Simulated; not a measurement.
# CaH2S2 (model structure): what the settings do to the optical spectrum, part 2 of 2

Aim: to see which settings the spectrum of CaH2S2 (model structure) depends on, and what each costs. The cell was made here by substitution or stacking, whether or not such a phase is known.

DFT, PBE, plane-wave PAW, default files, scalar-relativistic, independent-particle optical response without local fields.

So far. Step 4 (Coarser mesh, 6×6×1): The static polarisability stays at 1.32 Å, the least direct gap stays at 3.92 eV, the onset stays at 3.92 eV and the strongest peak stays at 6.57 eV, in 74 % of the base run's time. Step 5 (Scissors of 0.5 eV): The static polarisability goes from 1.32 to 1.23 Å, the least direct gap goes from 3.92 to 4.42 eV, the onset goes from 3.92 to 4.42 eV and the strongest peak goes from 6.57 to 7.07 eV, at about the same cost.

## (7) Biaxial strain, x +2.0 %, y +2.0 % (continued)

The absorbance of the free sheet has structure finer than the step of the table below, so its rows give means over 0.5 eV, whole bins alone (the curve runs from 0 to 20 eV). Peaks (eV: height): base run 4.30: 3.30, 5.10: 13.5, 5.85: 7.34, 6.55: 13.9, 7.50: 8.67, 8.75: 8.38, 13.05: 9.28; biaxial strain, x +2.0 %, y +2.0 % 4.30: 3.41, 5.05: 13.4, 5.70: 6.79, 6.35: 13.6, 8.55: 8.18, 12.90: 9.10.

The runs together. Absorbance of the free sheet against photon energy; means over each step:

```
photon energy (eV)  base run (%)  biaxial strain, x +2.0 %, y +2.0 % (%)
               3.0             0                                       0
               3.5        8.5e-4                                 0.00353
               4.0          1.60                                    1.70
               4.5          2.60                                    2.65
               5.0          8.44                                    8.63
               5.5          6.46                                    6.38
               6.0          5.75                                    6.59
               6.5          11.3                                    12.1
               7.0          10.2                                    8.25
               7.5          7.32                                    5.86
               8.0          5.14                                    4.58
               8.5          6.05                                    7.25
               9.0          7.49                                    6.55
               9.5          6.84                                    6.10
              10.0          5.93                                    5.12
              10.5          5.62                                    5.36
              11.0          5.04                                    4.80
              11.5          5.03                                    5.67
              12.0          5.80                                    4.97
              12.5          5.58                                    6.22
              13.0          7.69                                    7.13
              13.5          5.40                                    5.21
              14.0          4.56                                    4.36
              14.5          3.76                                    3.33
              15.0          3.31                                    3.13
              15.5          2.73                                    2.20
              16.0          2.42                                    2.37
              16.5          2.18                                    2.20
              17.0          2.15                                    2.18
              17.5          1.93                                    1.64
              18.0          1.53                                    1.34
              18.5          1.20                                    1.12
              19.0          1.05                                   0.998
              19.5         0.903                                   0.951
```

The static polarisability goes from 1.32 to 1.29 Å, the least direct gap goes from 3.92 to 3.88 eV, the onset goes from 3.92 to 3.88 eV and the strongest peak goes from 6.57 to 6.34 eV, at about the same cost.

## (8) Line width, 0.3 eV

Only the lines' width or shape changes, not the transitions.

input.yaml

```yaml
crystal:
  lattice:
    - [4.4985620586, 0.0, 0.0]
    - [2.2492810293, 3.8958690233, 0.0]
    - [0.0, 0.0, 30.665821231]
  atoms:
    - { symbol: Ca, position: [0.6666666667, 0.6666666667, 0.3324054788] }
    - { symbol: S, position: [0.0, 0.0, 0.2876540119] }
    - { symbol: S, position: [0.3333333333, 0.3333333333, 0.3719294604] }
    - { symbol: H, position: [0.0, 0.0, 0.2436322351] }
    - { symbol: H, position: [0.3333333333, 0.3333333333, 0.3273858609] }
  periodic: [true, true, false]
kpoints:
  mp_grid: { grid: [7, 7, 1] }
scf:
  occupations: { method: fixed }
hamiltonian:
  xc: pbe
  pseudopotentials: { kind: paw }
output:
  optics:
    e_range: [0, 20]
    de: 0.05
    sigma: 0.3
    nscf_kmesh: { grid: [9, 9, 1] }
    bands: { spectra_wanted_up_to: 20 }
```

On the command line:

```console
dft run input.yaml --threads 4 --pin off --max-ram 8192MiB --backend cpu --events-out ev --progress --plain --runs-dir out
```

Wall time 91 s (4 threads of AMD EPYC 7R43, shared host); peak memory 2.1 GiB; 5.7 min of CPU time.

Read-outs, printed or worked out from the files:

* static polarisability along x: 1.316 Å
* onset (0.5 % absorbance, or the direct gap if higher): 3.920 eV
* strongest absorbance peak: 6.674 eV
* peak absorbance: 11.83 %
* least direct gap on the mesh: 3.920 eV
* bands summed: 164
* spectra valid up to: 27.86 eV
* program's estimate of the k-sum error in Im epsilon: 0.75 %
* electrons in the f-sum: 18.76

The absorbance of the free sheet has structure finer than the step of the table below, so its rows give means over 0.5 eV, whole bins alone (the curve runs from 0 to 20 eV). Peaks (eV: height): base run 4.30: 3.30, 5.10: 13.5, 5.85: 7.34, 6.55: 13.9, 7.50: 8.67, 8.75: 8.38, 13.05: 9.28; line width, 0.3 eV 5.15: 9.24, 6.65: 11.8, 8.95: 7.37, 13.00: 7.45.

The runs together. Table of absorbance of the free sheet by photon energy; means over each step:

```
photon energy (eV)  base run (%)  line width, 0.3 eV (%)
               3.0             0                  1.6e-4
               3.5        8.5e-4                   0.100
               4.0          1.60                    1.57
               4.5          2.60                    2.98
               5.0          8.44                    7.50
               5.5          6.46                    7.27
               6.0          5.75                    6.29
               6.5          11.3                    10.4
               7.0          10.2                    10.3
               7.5          7.32                    7.49
               8.0          5.14                    5.43
               8.5          6.05                    6.07
               9.0          7.49                    7.34
               9.5          6.84                    6.88
              10.0          5.93                    5.98
              10.5          5.62                    5.60
              11.0          5.04                    5.11
              11.5          5.03                    5.10
              12.0          5.80                    5.67
              12.5          5.58                    5.83
              13.0          7.69                    7.17
              13.5          5.40                    5.71
              14.0          4.56                    4.62
              14.5          3.76                    3.79
              15.0          3.31                    3.28
              15.5          2.73                    2.76
              16.0          2.42                    2.39
              16.5          2.18                    2.22
              17.0          2.15                    2.16
              17.5          1.93                    1.91
              18.0          1.53                    1.53
              18.5          1.20                    1.23
              19.0          1.05                    1.05
              19.5         0.903                   0.925
```

The static polarisability stays at 1.32 Å, the least direct gap stays at 3.92 eV, the onset stays at 3.92 eV and the strongest peak goes from 6.57 to 6.67 eV, at about the same cost.

## (9) The ladder

Missteps, static runs and runs along another axis are left out of this table.

Times are for 4 threads of AMD EPYC 7R43, shared host. The runs compared:

```
no.                                 run  static polarisability along x (Å)  onset (0.5 % absorbance, or the direct gap if higher) (eV)  strongest absorbance peak (eV)  time  memory (GiB)
  1                            spectrum                              1.315                                                       3.920                           6.573  94 s           2.1
  2                 coarser mesh, 6×6×1                              1.315                                                       3.920                           6.573  69 s           2.0
  3                  scissors of 0.5 eV                              1.227                                                       4.420                           7.072  95 s           2.0
  4  biaxial strain, x +2.0 %, y +2.0 %                              1.288                                                       3.883                           6.335  99 s           2.2
  5                  line width, 0.3 eV                              1.316                                                       3.920                           6.674  91 s           2.1
```

## (10) Summary of results

```yaml
static_polarisability_along_x: 1.32 Å
onset_0p5_absorbance_or_the_direct_gap_if_higher: 3.92 eV
strongest_absorbance_peak: 6.57 eV
peak_absorbance: 14.0 %
```

What this shows: The static polarisability, missteps apart, moves most in “scissors of 0.5 eV” (-7 %) and “biaxial strain, x +2.0 %, y +2.0 %” (-2 %). It changes by under 1 % in “line width, 0.3 eV” and “coarser mesh, 6×6×1”. Lines 0.1 eV wide carry a tail of absorption under the direct gap, past the threshold already at 3.88 eV. Across the runs of step 9 the static polarisability along x runs from 1.23 Å (scissors of 0.5 eV) to 1.32 Å (line width, 0.3 eV). Excitons and phonon-assisted transitions are missing, and so are local fields; PBE gaps are as a rule too small, which pulls the onset down and the polarisability up. In the base run ε includes the program's bounded estimate of what the bands above those summed add. In the base run the cell is 31.7 Å high, and the in-plane polarisability is (ε − 1) times that height over 4π; a run in another cell uses its own height.

[Logs are printed without paths, hosts, clocks, repeated set-up lines and the standing remarks that a program may print on its own settings, such as how far it seeks lower states.]

[Hosts, paths, dates, database ids (printed as entryN), source tags and the programs' standing remarks are cut or masked in the printed files.]
